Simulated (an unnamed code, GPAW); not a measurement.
# Optical response of a layer of MnH2O2 (model structure), part 3 of 3

Aim: how much light one layer of MnH2O2 (model structure) absorbs, and at which energies. The structure is a model built here, which may or may not match a known phase. The cell is first relaxed with the unnamed code.

GPAW 26.7.0; DFT, LDA, plane-wave PAW (GPAW data sets), scalar-relativistic, RPA, optical limit.

So far. Step 3 (Ground state): There are states at the Fermi level within the smearing, so the occupations stay smeared and the carriers get a Drude term.

### Step 5. Dielectric function, RPA

Transitions between filled and empty bands, summed over the zone, give the optical response, so mesh, band count and broadening shape it.

The induced potential is part of this response.

This step: DFT, LDA, plane-wave PAW (GPAW data sets), scalar-relativistic, RPA, optical limit (GPAW 26.7.0).

df.py

```python
from gpaw.response.df import DielectricFunction

df = DielectricFunction('full.gpw', frequencies={'type': 'nonlinear', 'domega0': 0.03, 'omega2': 8},
                        ecut=50,
                        eta=0.15,
                        nbands=56,
                        truncation='2D',
                        rate=0.05,
                        txt='df.txt')
for direction in ['x', 'y', 'z']:
    df.get_polarizability(xc='RPA', direction=direction, filename=f'df_{direction}.csv')
```

Launch:

```console
$ OMP_NUM_THREADS=1 python df.py
```

Numbers of over 12 decimals in the logs are rounded to 6 here.

The log of the run:

```text
Using integrator: PointIntegrator
NonLinearFrequencyDescriptor(from 0.000 to 102.839 eV, 543 points)
Nonperiodic BCs:  [False False  True]
Using integrator: PointIntegrator
NonLinearFrequencyDescriptor(from 0.000 to 102.839 eV, 543 points)
Nonperiodic BCs:  [False False  True]
Using integrator: PointIntegrator

Calculating chi0 body with:
    Ground state adapter containing:
    Number of spins: 2
    Number of kpoints: 324
    Number of irreducible kpoints: 37
    Number of completely occupied states: 12
    Number of partially occupied states: 19

    Linear response parametrization:
    q_c: [0.0, 0.0, 0.0]
    Number of frequency points: 543
    Planewave cutoff: 50.0
    Number of bands: 56
    Number of planewaves: 137
    Broadening (eta): 0.15

Integrating chi0 body.

Symmetries of q_c:
    Direct symmetries (Uq -> q): 6
    Indirect symmetries (TUq -> q): 6
In total 12 allowed symmetries.

37 groups of equivalent kpoints. 88.580247% reduction.

Integral kind: spectral function

Calculating chi0 optical extensions with:
    Ground state adapter containing:
    Number of spins: 2
    Number of kpoints: 324
    Number of irreducible kpoints: 37
    Number of completely occupied states: 12
    Number of partially occupied states: 19

    Linear response parametrization:
    Number of frequency points: 543
    Planewave cutoff: 50.0
    Number of bands: 56
    Number of planewaves: 137
    Broadening (eta): 0.15
Integrating chi0 head and wings.

Symmetries of q_c:
    Direct symmetries (Uq -> q): 6
    Indirect symmetries (TUq -> q): 6
In total 12 allowed symmetries.

37 groups of equivalent kpoints. 88.580247% reduction.

Integral kind: spectral function wings

Calculating drude chi0 with:
    Number of frequency points:543
    Plasma frequency decay rate: 0.05 eV

    Ground state adapter containing:
    Number of spins: 2
    Number of kpoints: 324
    Number of irreducible kpoints: 37
    Number of completely occupied states: 12
    Number of partially occupied states: 19

Symmetries of q_c:
    Direct symmetries (Uq -> q): 6
    Indirect symmetries (TUq -> q): 6
In total 12 allowed symmetries.

37 groups of equivalent kpoints. 88.580247% reduction.

Integral kind: intraband
Plasma frequency:
[[0.74-0.j 0.  +0.j 0.  +0.j]
 [0.  +0.j 0.74-0.j 0.  +0.j]
 [0.  +0.j 0.  +0.j 0.01+0.j]]
```

Read-outs, printed or worked out from the files:

```
strongest absorbance peak : 14.12 eV
peak absorbance           : 7.057 %
```

Some rows of df_x.csv (energy; Re and Im without local fields; Re and Im with them):

```text
0.000000, 357.379535, -0.000000, 357.352422, -0.000000
0.460735, -3.301483, 4.151424, -3.327066, 4.152173
0.943989, -0.530588, 1.212824, -0.558442, 1.214684
1.451455, 0.190640, 0.681964, 0.161569, 0.683323
1.984998, 0.521410, 0.487229, 0.491491, 0.488106
2.546682, 0.676307, 0.472876, 0.644846, 0.474647
3.138794, 0.756816, 0.387570, 0.721852, 0.387412
3.763875, 0.894799, 0.424789, 0.857807, 0.424247
4.424758, 0.904999, 0.509162, 0.857858, 0.508948
5.124608, 1.126501, 0.807373, 1.051573, 0.761799
5.866977, 0.634843, 0.772260, 0.615154, 0.744778
6.655862, 0.734734, 0.880325, 0.712249, 0.857971
7.495775, 0.532127, 1.142449, 0.498334, 1.121342
8.391833, 0.075738, 0.973715, 0.051894, 0.944165
9.349861, 0.120491, 0.556246, 0.088899, 0.540236
10.376517, 0.281927, 0.624614, 0.239750, 0.592094
11.479449, 0.220609, 0.691980, 0.165551, 0.637034
12.667487, 0.133966, 0.837226, 0.113022, 0.730454
13.950874, 0.026262, 0.879377, 0.053317, 0.741973
15.341572, -0.182867, 0.650362, -0.114409, 0.578159
16.853625, -0.301729, 0.435274, -0.255873, 0.433312
18.503643, -0.202406, 0.354805, -0.170878, 0.331509
```

Table of absorbance of the free sheet, E ∥ x or y by photon energy; read off at these points:

photon energy (eV), absorbance of the free sheet, E ∥ x or y (%) and a bar:
```
     0.50       1.17 ###
     1.00       0.72 #
     1.50       0.60 
     2.00       0.61 
     2.50       0.72 #
     3.00       0.67 
     3.50       0.69 
     4.00       1.09 ##
     4.50       1.44 ####
     5.00       1.97 ######
     5.50       3.10 ############
     6.00       2.74 ##########
     6.50       3.05 ###########
     7.00       4.12 ################
     7.50       5.09 #####################
     7.73       5.52 #######################
     8.00       4.83 ####################
     8.50       4.62 ###################
     9.00       3.41 #############
     9.50       3.11 ############
    10.00       3.45 #############
    10.50       4.01 ################
    11.00       4.09 ################
    11.50       4.46 ##################
    12.00       4.57 ##################
    12.50       5.28 ######################
    13.00       5.63 #######################
    13.50       5.62 #######################
    14.00       6.51 ###########################
    14.13       7.06 ##############################
    14.50       5.35 ######################
    15.00       4.89 ####################
    15.50       5.28 ######################
    15.93       5.74 ########################
    16.00       5.65 #######################
    16.50       5.11 #####################
    17.00       4.24 #################
    17.50       4.36 #################
    18.00       3.99 ################
    18.50       3.76 ###############
```

The Im polarisability per area has structure finer than the step of the table below, so its rows give means over 1 eV, whole bins alone (the curve runs from 0.305 to 19.0 eV). Peaks (eV: height): E ∥ x or y 5.4: 0.952, 7.7: 1.19, 14.1: 0.845; E ∥ z 0.9: 0.254, 2.5: 0.256, 4.4: 0.141, 15.1: 0.223, 17.5: 0.250.

The Im polarisability per area by photon energy; means over each step:

```
photon energy (eV)  E ∥ x or y (Å)  E ∥ z (Å)
                 1            1.33      0.178
                 2           0.452      0.166
                 3           0.388      0.175
                 4           0.438      0.124
                 5           0.692     0.0825
                 6           0.771     0.0474
                 7           0.956     0.0488
                 8            1.04     0.0643
                 9           0.653     0.0895
                10           0.556     0.0892
                11           0.635      0.120
                12           0.656      0.165
                13           0.712      0.184
                14           0.720      0.206
                15           0.552      0.213
                16           0.567      0.184
                17           0.435      0.194
                18           0.361      0.215
```

The Re polarisability per area by photon energy:

```
photon energy (eV)  E ∥ x or y (Å)  E ∥ z (Å)
               0.5           -2.99      0.567
               1.0          -0.499      0.405
               1.5           0.160      0.358
               2.0           0.489      0.368
               2.5           0.661      0.329
               3.0           0.687      0.241
               3.5           0.765      0.237
               4.0           0.854      0.245
               4.5           0.859      0.205
               5.0            1.03      0.193
               5.5           0.684      0.220
               6.0           0.657      0.241
               6.5           0.736      0.258
               7.0           0.685      0.265
               7.5           0.495      0.280
               8.0           0.104      0.303
               8.5         -0.0126      0.303
               9.0         -0.0238      0.283
               9.5           0.114      0.293
              10.0           0.190      0.302
              10.5           0.236      0.324
              11.0           0.222      0.322
              11.5           0.169      0.332
              12.0           0.124      0.308
              12.5           0.157      0.305
              13.0          0.0567      0.296
              13.5         0.00656      0.287
              14.0          0.0285      0.277
              14.5          -0.229      0.266
              15.0         -0.0981      0.248
              15.5          -0.123      0.227
              16.0          -0.198      0.240
              16.5          -0.247      0.247
              17.0          -0.232      0.287
              17.5          -0.226      0.257
              18.0          -0.196      0.224
              18.5          -0.171      0.245
```

### Step 6. Results

```
strongest absorbance peak : 14.1 eV
peak absorbance           : 7.06 %
```

In words: At this level (LDA, RPA) the MnH2O2 sheet is metallic or nearly so and absorbs 0.6 % of green light at normal incidence. In the base run the highest peak of the absorbance, the carriers’ rise at the lowest energies apart, is 7.1 % of normally incident light, at 14.12 eV (E ∥ x, up to 19 eV). The carriers' damping of 0.05 eV is typed, not computed; it shapes the response at the lowest energies. The magnetic state comes from one start and need not be the lowest. The sum runs over mesh points, so small or evenly spaced maxima can still be ripples of the mesh. The curves end at 19 eV, about where the summed bands run out. GPAW gives the polarisability directly, with the Coulomb interaction cut off across the sheet. In this version of GPAW the matrix elements of the optical limit are incomplete, which can lower ε − 1 by up to a tenth where first-row anions or d states rule, and shift it by more in d metals. GPAW's carrier term has the form −ωp²/(ω + i·rate)², which damps like twice the rate and fails at low energy, so the curves leave the lowest energies out.

[Machine, clock and banner lines and Python warnings are left out of the logs.]

[Logs are printed without paths, hosts, clocks, repeated set-up lines and the standing remarks that a program may print on its own settings, such as how far it seeks lower states.]

[Hosts, paths, dates, database ids (printed as entryN), source tags and the programs' standing remarks are cut or masked in the printed files.]
